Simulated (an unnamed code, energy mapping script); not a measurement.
# Spin model of LaCrSb3 from collinear orders

Aim: the exchange couplings of LaCrSb3 from the energies of a few collinear orders, and the ordering temperature that they give.

Program: the unnamed code. Level of theory: RPBE; plane waves, collinear spin, no spin–orbit coupling. Results are calculated unless marked as measured.

In doubt: warnings of the run leave room for a lower electronic state (steps 2, 3, 4, 5, 6), so energies may not be the lowest and differences between runs may mislead.

## Step 1: Starting point

It takes space group Pbcm (No. 57, orthorhombic). Conventional cell: a = 13.383 Å, b = 6.219 Å, c = 6.324 Å, α = 90.00°, β = 90.00°, γ = 90.00°. Nearest to La lie 9 Sb at 3.33 to 3.40 Å and 2 Cr at 3.70 Å. Cr has 6 Sb at 2.74 to 2.79 Å and 2 Cr at 3.16 Å and 2 La at 3.70 Å nearest. Nearest to Sb lie 4 Cr at 2.74 to 2.75 Å and 1 Sb at 3.20 Å and 1 La at 3.37 Å. Nearest to Sb lie 2 Cr at 2.79 Å and 1 Sb at 3.20 Å and 4 La at 3.33 to 3.40 Å. Sb has 4 Sb at 3.11 to 3.16 Å and 4 La at 3.37 Å nearest. Farther neighbours are not listed.

Coordinates:

```cif
data_structure
_symmetry_space_group_name_H-M 'Pbcm'
_symmetry_Int_Tables_number 57
_cell_length_a 13.3831
_cell_length_b 6.2189
_cell_length_c 6.3244
_cell_angle_alpha 90.000
_cell_angle_beta 90.000
_cell_angle_gamma 90.000
_cell_volume 526.37
loop_
_atom_site_label
_atom_site_type_symbol
_atom_site_symmetry_multiplicity
_atom_site_Wyckoff_symbol
_atom_site_fract_x
_atom_site_fract_y
_atom_site_fract_z
_atom_site_occupancy
La1 La 4 d 0.68948 0.50410 0.25000 1
Cr1 Cr 4 c 0.09043 0.75000 0.50000 1
Sb1 Sb 4 d 0.93673 0.60626 0.25000 1
Sb2 Sb 4 d 0.78309 0.99979 0.25000 1
Sb3 Sb 4 c 0.49855 0.75000 0.50000 1
```

The cell comes from a database of computed structures, and need not be the one that the compound takes in experiment.

A plain semilocal functional is the cheapest rung. It tends to spread open shells too far.

## Step 2: Parallel start in cell A (20 atoms)

Each cell gets its own parallel run on the same mesh, so that most of the mesh error cancels in the differences.

File input.yaml:

```yaml
crystal:
  lattice:
    - [0.0, 6.2188672, 0.0]
    - [0.0, 0.0, 6.32443647]
    - [13.38310124, 0.0, 0.0]
  atoms:
    - { symbol: La, position: [0.50410254, 0.25, 0.68948235] }
    - { symbol: La, position: [0.49589746, 0.75, 0.31051765] }
    - { symbol: La, position: [0.99589746, 0.75, 0.68948235] }
    - { symbol: La, position: [0.00410254, 0.25, 0.31051765] }
    - { symbol: Cr, position: [0.75, 0.5, 0.09043466], spin: 2.5 }
    - { symbol: Cr, position: [0.25, 0.0, 0.90956534], spin: 2.5 }
    - { symbol: Cr, position: [0.25, 0.5, 0.90956534], spin: 2.5 }
    - { symbol: Cr, position: [0.75, 0.0, 0.09043466], spin: 2.5 }
    - { symbol: Sb, position: [0.60626274, 0.25, 0.93673388] }
    - { symbol: Sb, position: [0.39373726, 0.75, 0.06326612] }
    - { symbol: Sb, position: [0.89373726, 0.75, 0.93673388] }
    - { symbol: Sb, position: [0.10626274, 0.25, 0.06326612] }
    - { symbol: Sb, position: [0.999794865, 0.25, 0.78308877] }
    - { symbol: Sb, position: [0.000205135, 0.75, 0.21691123] }
    - { symbol: Sb, position: [0.500205135, 0.75, 0.78308877] }
    - { symbol: Sb, position: [0.499794865, 0.25, 0.21691123] }
    - { symbol: Sb, position: [0.75, 0.5, 0.49854842] }
    - { symbol: Sb, position: [0.25, 0.0, 0.50145158] }
    - { symbol: Sb, position: [0.25, 0.5, 0.50145158] }
    - { symbol: Sb, position: [0.75, 0.0, 0.49854842] }
magnetization:
  spin_polarized: true
kpoints:
  mp_grid: { grid: [7, 7, 4] }
hamiltonian:
  xc: rpbe
scf:
  occupations: { method: fermi_dirac, width: 0.1 }
output:
  eigenvalues: true
```

On the command line:

```sh
dft run input.yaml --threads 8 --pin off --max-ram 61440MiB --backend cuda --events-out ev --progress --plain --runs-dir out
```

Numbers of over 12 decimals in the logs are rounded to 6 here.

The program printed:

```text
Engine: dft, aarch64-unknown-linux-gnu
Pseudopotentials: kind: paw
Pseudopotential: La, paw, valence charge 11, recommended cutoff 420 eV (normal), La.paw
Pseudopotential: Cr, paw, valence charge 14, recommended cutoff 420 eV (normal), Cr.paw
Pseudopotential: Sb, paw, valence charge 15, recommended cutoff 420 eV (normal), Sb.paw
Functional definition: RPBE
  parameter kappa = 0.804
  parameter beta = 0.066725
  exchange = rpbe_x(kappa = kappa, mu = beta*pi^2/3)
  correlation = pbe_c(beta = beta)
[...]
Crystal: 20 atoms, lattice volume = 526.368 Å³
Basis set: ecut = 420 eV, 10289 PW (Γ)
Bands: 174, of which v1, the nominal top of the filled ones, is band 140 counted from 1 (139 counted from 0)
Symmetry: 8 space group operations
Space group: Pbcm (ITA 57), of the structure as read, at distance tolerance 8.1e-5 Å
Magnetic group: BNS 57.377 (UNI 475), of the structure as read, at distance tolerance 8.1e-5 Å
k-points: 48 of 196
Non-local potential: La, projectors of the file, l = 0: 3, l = 1: 2, l = 2: 2, l = 3: 3
Non-local potential: Cr, projectors of the file, l = 0: 3, l = 1: 2, l = 2: 3, l = 3: 1
Non-local potential: Sb, projectors of the file, l = 0: 2, l = 1: 2, l = 2: 2, l = 3: 2
PAW form: soft (Blöchl's): semilocal exchange-correlation on the pseudo side does not see the compensation charge
PAW frozen core: La, regenerated for the run's functional, and the local potential with it (the file was generated under x = pbe(κ = 0.804, μ = 0.219515), c = pbe(β = 0.066725))
PAW frozen core: Cr, regenerated for the run's functional, and the local potential with it (the file was generated under x = pbe(κ = 0.804, μ = 0.219515), c = pbe(β = 0.066725))
PAW frozen core: Sb, regenerated for the run's functional, and the local potential with it (the file was generated under x = pbe(κ = 0.804, μ = 0.219515), c = pbe(β = 0.066725))
PAW one-centre angular grid: La, 590 points (default); XC on 64 Gauss nodes
PAW one-centre angular grid: Cr, 590 points (default); XC on 64 Gauss nodes
PAW one-centre angular grid: Sb, 590 points (default); XC on 64 Gauss nodes
Initial density: superposition of atomic densities (chi_scale 0.1, normalization cell, long waves kept (reshape's long-wave potential 0.96 eV rms))
Starting moments: Σ|m| = 10 μB on 4 of 20 sites
Initial wavefunctions: pseudopotential atomic-orbital guess
[...]
Functional: x = rpbe, c = pbe(β = 0.066725)
SCF iter   1: F=—  HF=-116444.840678 eV  |F-HF|=—  |Δ(HF+E_count)|=         —  Δρ=1.88e-1 (↑1.88e-1 ↓1.13e-1)  dr2=1.81e3  dr2_m=1.22e1  M=4.389 μB ∫|m|=4.440 μB  β_m=0.30  ethr=3.10e-3  ⟨swp⟩=6.7  Hψ=61480  notcnv=0
Mixer restart at iter 1: flushing history
preconditioner: auto → Kerker (q_TF=auto, 2.456 Å⁻¹)  [metal: Δε(μ)=0.000 eV  Ē_g=4.198 eV  σ=0.100 eV  W_gap=0.00  n_scr=146 (ndim 8)  ℏωp=15.9 eV  f_vac=0.000  D(μ)=77.39/eV (n_scr^D=1208)]
spin=Collinear: Kerker preconditioning applied to the charge; magnetization (m = ρ↑ − ρ↓) channel mixes plain (no charge-response kernel on spin).
SCF iter   2: F=—  HF=-116505.645227 eV  |F-HF|=—  |Δ(HF+E_count)|=    6.08e1  Δρ=7.97e-2 (↑7.97e-2 ↓4.31e-2)  dr2=1.07e2  dr2_m=1.24e1  M=13.178 μB ∫|m|=14.343 μB  β_m=0.27  ethr=3.10e-3  ⟨swp⟩=17.6  Hψ=130280  notcnv=0  defer=138
[...]
SCF iter  16: F=-116496.351157 eV  HF=-116496.351157 eV  |F-HF|=4.38e-8  |Δ(HF+E_count)|=  6.84e-10  Δρ=1.70e-6 (↑1.70e-6 ↓6.01e-7)  dr2=4.70e-8  dr2_m=1.66e-9  M=10.659 μB ∫|m|=13.685 μB  β_m=1.00  ethr=3.21e-11  ⟨swp⟩=1.9  Hψ=42998  notcnv=0
Mixer restart at iter 16: flushing history
SCF iter  17: F=-116496.351157 eV  HF=-116496.351157 eV  |F-HF|=2.00e-7  |Δ(HF+E_count)|=   2.66e-8  Δρ=2.22e-6 (↑1.69e-6 ↓2.22e-6)  dr2=2.46e-7  dr2_m=9.37e-10  M=10.659 μB ∫|m|=13.685 μB  β_m=1.00  ethr=1.68e-11  ⟨swp⟩=3.0  Hψ=31449  notcnv=0  κ⁻¹=1.0e0(r=1)
SCF iter  18: F=-116496.351157 eV  HF=-116496.351157 eV  |F-HF|=8.34e-8  |Δ(HF+E_count)|=   2.79e-8  Δρ=7.79e-7 (↑7.79e-7 ↓5.14e-7)  dr2=8.92e-8  dr2_m=2.16e-10  M=10.659 μB ∫|m|=13.685 μB  β_m=1.00  ethr=1.68e-11  ⟨swp⟩=2.8  Hψ=30583  notcnv=0  κ⁻¹=4.2e-2(r=2)
[...]
SCF 1 converged in 19 iterations: F = -116496.351157 eV  dr2 = 1.63e-8
[...]
SCF converged after 19 iterations
[...]
k-point 2 ↑: bands = ["-60.9150", "-60.9148", "-60.9111", "-60.9110", "-32.2644", "-32.2643", "-32.2416", "-32.2404", "-32.2365", "-32.2352", "-32.2311", "-32.2300", "-32.2118", "-32.2101", "-32.1866", "-32.1857", "-21.0097", "-21.0091", "-20.9928", "-20.9928", "-17.1389", "-17.1119", "-17.1068", "-17.1037", "-17.1014", "-17.1004", "-17.0964", "-17.0928", "-17.0866", "-17.0838", "-17.0818", "-17.0797", "-17.0771",  [...]
  k-point 47 ↓: bands = ["-58.0508", "-58.0508", "-58.0499", "-58.0498", "-29.4125", "-29.4124", "-29.4003", "-29.4003", "-29.3884", "-29.3881", "-29.3871", "-29.3867", "-29.3691", "-29.3686", "-29.3664", "-29.3659", "-21.0046", "-21.0045", "-21.0037", "-21.0037", "-17.1374", "-17.1364", "-17.1360", "-17.1351", "-17.1240", "-17.1233", "-17.1217", "-17.1200", "-17.1068", "-17.1061", "-17.1057", "-17.1053", "-17.0703", [...]
```

Run time: 14 s. Hardware: 1 × NVIDIA GB200 with 8 threads of Arm Neoverse V2, shared host; peak memory 1.5 GiB.

Spin moment in the sphere by atom:

```
atom  spin moment in the sphere (μB)
 La1                           -0.01
 La2                           -0.01
 La3                           -0.01
 La4                           -0.01
 Cr5                            2.78
 Cr6                            2.78
 Cr7                            2.78
 Cr8                            2.78
 Sb9                           -0.11
Sb10                           -0.11
Sb11                           -0.11
Sb12                           -0.11
Sb13                           -0.08
Sb14                           -0.08
Sb15                           -0.08
Sb16                           -0.08
Sb17                            0.00
Sb18                            0.00
Sb19                            0.00
Sb20                            0.00
```

The run ends ferromagnetic.

## Step 3: Compensated ++−− start in cell A (20 atoms)

This order reverses 2 of the 2 neighbours at 3.16 Å, 2 of the 2 neighbours at 3.94 Å and 0 of the 4 neighbours at 5.05 Å, counted for an average magnetic atom.

Edit input.yaml of step 2 so:

```diff
@@ -12,4 +12,4 @@
     - { symbol: Cr, position: [0.25, 0.0, 0.90956534], spin: 2.5 }
-    - { symbol: Cr, position: [0.25, 0.5, 0.90956534], spin: 2.5 }
-    - { symbol: Cr, position: [0.75, 0.0, 0.09043466], spin: 2.5 }
+    - { symbol: Cr, position: [0.25, 0.5, 0.90956534], spin: -2.5 }
+    - { symbol: Cr, position: [0.75, 0.0, 0.09043466], spin: -2.5 }
     - { symbol: Sb, position: [0.60626274, 0.25, 0.93673388] }
```

The program printed:

```text
[...]
Crystal: 20 atoms, lattice volume = 526.368 Å³
Basis set: ecut = 420 eV, 10289 PW (Γ)
Bands: 174, of which v1, the nominal top of the filled ones, is band 140 counted from 1 (139 counted from 0)
Symmetry: 4 space group operations
[...]
k-points: 48 of 196 (time reversal used)
[...]
Starting moments: Σ|m| = 10 μB on 4 of 20 sites
Starting magnetic order: antiferromagnet; an inversion exchanges its spin sublattices: spin-degenerate at every k-point
[...]
SCF iter   1: F=—  HF=-116446.183787 eV  |F-HF|=—  |Δ(HF+E_count)|=         —  Δρ=1.50e-1 (↑1.50e-1 ↓1.50e-1)  dr2=1.67e3  dr2_m=1.24e1  M=0.000 μB ∫|m|=2.946 μB  β_m=0.30  ethr=3.10e-3  ⟨swp⟩=6.7  Hψ=62094  notcnv=0
[...]
SCF iter   5: F=—  HF=-116496.603036 eV  |F-HF|=—  |Δ(HF+E_count)|=   2.31e-1  Δρ=6.62e-3 (↑6.62e-3 ↓6.62e-3)  dr2=3.31e0  dr2_m=2.52e-2  M=-0.000 μB ∫|m|=13.116 μB  β_m=0.65  ethr=3.10e-3  ⟨swp⟩=10.9  Hψ=53754  notcnv=0  defer=185
[...]
SCF 1 converged in 19 iterations: F = -116496.254370 eV  dr2 = 7.04e-9
[...]
SCF converged after 19 iterations
[...]
```

Run time: 16 s. Hardware: 1 × NVIDIA GB200 with 8 threads; peak memory 1.5 GiB; 89 s of CPU time.

Spin moment in the sphere by atom:

```
atom  spin moment in the sphere (μB)
 La1                            0.00
 La2                            0.00
 La3                            0.00
 La4                            0.00
 Cr5                            2.75
 Cr6                            2.75
 Cr7                           -2.75
 Cr8                           -2.75
 Sb9                            0.00
Sb10                            0.00
Sb11                            0.00
Sb12                            0.00
Sb13                            0.00
Sb14                            0.00
Sb15                            0.00
Sb16                            0.00
Sb17                            0.01
Sb18                            0.01
Sb19                           -0.01
Sb20                           -0.01
```

The run ends antiferromagnetic, 25.49 meV a magnetic atom above the parallel order of its cell (energies taken at zero occupation width, not the printed F).

## Step 4: Order 3: compensated +−−+, cell A of 20 atoms

This order reverses 0 of the 2 neighbours at 3.16 Å, 2 of the 2 neighbours at 3.94 Å and 4 of the 4 neighbours at 5.05 Å, counted for an average magnetic atom.

Edit input.yaml of step 3 so:

```diff
@@ -11,5 +11,5 @@
     - { symbol: Cr, position: [0.75, 0.5, 0.09043466], spin: 2.5 }
-    - { symbol: Cr, position: [0.25, 0.0, 0.90956534], spin: 2.5 }
+    - { symbol: Cr, position: [0.25, 0.0, 0.90956534], spin: -2.5 }
     - { symbol: Cr, position: [0.25, 0.5, 0.90956534], spin: -2.5 }
-    - { symbol: Cr, position: [0.75, 0.0, 0.09043466], spin: -2.5 }
+    - { symbol: Cr, position: [0.75, 0.0, 0.09043466], spin: 2.5 }
     - { symbol: Sb, position: [0.60626274, 0.25, 0.93673388] }
```

The program printed:

```text
[...]
Crystal: 20 atoms, lattice volume = 526.368 Å³
Basis set: ecut = 420 eV, 10289 PW (Γ)
Bands: 174, of which v1, the nominal top of the filled ones, is band 140 counted from 1 (139 counted from 0)
Symmetry: 4 space group operations
[...]
k-points: 48 of 196 (time reversal used)
[...]
Starting moments: Σ|m| = 10 μB on 4 of 20 sites
[...]
SCF iter  18: F=-116495.799077 eV  HF=-116495.799077 eV  |F-HF|=3.74e-9  |Δ(HF+E_count)|=   3.83e-9  Δρ=3.88e-7 (↑2.23e-7 ↓3.88e-7)  dr2=5.55e-9  dr2_m=9.88e-11  M=-0.000 μB ∫|m|=12.719 μB  ethr=1.70e-11  ⟨swp⟩=12.1  Hψ=82136  notcnv=0
SCF 1 converged in 18 iterations: F = -116495.799077 eV  dr2 = 5.55e-9
[...]
Starting moments: Σ|m| = 10 μB on 4 of 20 sites; this step starts from the density that it was given
[...]
SCF converged after 18 iterations
[...]
```

The job ended after 2 min (1 × NVIDIA GB200 with 8 threads; peak memory 12 GiB; 7.8 min of CPU time).

The run ends antiferromagnetic, 152.15 meV a magnetic atom above the parallel order of its cell (energies taken at zero occupation width, not the printed F).

## Step 5: Compensated +−+− start in cell A (20 atoms)

This order reverses 2 of the 2 neighbours at 3.16 Å, 0 of the 2 neighbours at 3.94 Å and 4 of the 4 neighbours at 5.05 Å, counted for an average magnetic atom.

Edit input.yaml of step 4 so:

```diff
@@ -12,4 +12,4 @@
     - { symbol: Cr, position: [0.25, 0.0, 0.90956534], spin: -2.5 }
-    - { symbol: Cr, position: [0.25, 0.5, 0.90956534], spin: -2.5 }
-    - { symbol: Cr, position: [0.75, 0.0, 0.09043466], spin: 2.5 }
+    - { symbol: Cr, position: [0.25, 0.5, 0.90956534], spin: 2.5 }
+    - { symbol: Cr, position: [0.75, 0.0, 0.09043466], spin: -2.5 }
     - { symbol: Sb, position: [0.60626274, 0.25, 0.93673388] }
```

The program printed:

```text
[...]
Crystal: 20 atoms, lattice volume = 526.368 Å³
Basis set: ecut = 420 eV, 10289 PW (Γ)
Bands: 174, of which v1, the nominal top of the filled ones, is band 140 counted from 1 (139 counted from 0)
Symmetry: 4 space group operations
[...]
k-points: 75 of 196
[...]
Starting moments: Σ|m| = 10 μB on 4 of 20 sites
[...]
SCF iter  20: F=-116496.310515 eV  HF=-116496.310515 eV  |F-HF|=2.29e-7  |Δ(HF+E_count)|=   1.27e-9  Δρ=1.40e-6 (↑1.21e-6 ↓1.40e-6)  dr2=2.52e-7  dr2_m=1.52e-9  M=-0.000 μB ∫|m|=13.270 μB  β_m=1.00  ethr=6.93e-12  ⟨swp⟩=3.0  Hψ=50043  notcnv=0  κ⁻¹=1.0e0(r=1)
[...]
SCF 1 converged in 22 iterations: F = -116496.310515 eV  dr2 = 4.24e-9
[...]
SCF converged after 22 iterations
[...]
```

Run time: 21 s. Hardware: 1 × NVIDIA GB200 with 8 threads; peak memory 1.5 GiB; 1.8 min of CPU time.

The run ends antiferromagnetic, 18.87 meV a magnetic atom above the parallel order of its cell (energies taken at zero occupation width, not the printed F).

## Step 6: Run 5 (uncompensated +++−; cell A, 20 atoms)

This order reverses 1 of the 2 neighbours at 3.16 Å, 1 of the 2 neighbours at 3.94 Å and 2 of the 4 neighbours at 5.05 Å, counted for an average magnetic atom.

Edit input.yaml of step 5 so:

```diff
@@ -11,3 +11,3 @@
     - { symbol: Cr, position: [0.75, 0.5, 0.09043466], spin: 2.5 }
-    - { symbol: Cr, position: [0.25, 0.0, 0.90956534], spin: -2.5 }
+    - { symbol: Cr, position: [0.25, 0.0, 0.90956534], spin: 2.5 }
     - { symbol: Cr, position: [0.25, 0.5, 0.90956534], spin: 2.5 }
```

The program printed:

```text
[...]
Crystal: 20 atoms, lattice volume = 526.368 Å³
Basis set: ecut = 420 eV, 10289 PW (Γ)
Bands: 174, of which v1, the nominal top of the filled ones, is band 140 counted from 1 (139 counted from 0)
Symmetry: 2 space group operations
[...]
k-points: 75 of 196 (time reversal used)
[...]
Starting moments: Σ|m| = 10 μB on 4 of 20 sites
[...]
SCF iter  23: F=-116496.188250 eV  HF=-116496.188250 eV  |F-HF|=1.71e-8  |Δ(HF+E_count)|=   6.75e-9  Δρ=6.09e-7 (↑6.09e-7 ↓4.64e-7)  dr2=2.03e-8  dr2_m=1.01e-10  M=5.462 μB ∫|m|=13.378 μB  β_m=1.00  ethr=9.90e-12  ⟨swp⟩=3.0  Hψ=42088  notcnv=0  κ⁻¹=1.2e-2(r=2)
[...]
SCF 1 converged in 24 iterations: F = -116496.188250 eV  dr2 = 5.11e-9
[...]
SCF converged after 24 iterations
[...]
```

Elapsed: 31 s, on 1 × NVIDIA GB200 with 8 threads; peak memory 1.5 GiB.

The run ends ferrimagnetic, 44.52 meV a magnetic atom above the parallel order of its cell (energies taken at zero occupation width, not the printed F).

(Part 1 of 2 ends here.)

[Logs and program files are shortened in this print: banners, set-up blocks, solver, clock and traceback lines can be left out without a mark of their own.]

[Logs are printed without paths, hosts, clocks, repeated set-up lines and the standing remarks that a program may print on its own settings, such as how far it seeks lower states.]

[Hosts, paths, dates, database ids (printed as entryN), source tags and the programs' standing remarks are cut or masked in the printed files.]

[Where a cell is said to come from a database of computed structures, the database is the Materials Project.]
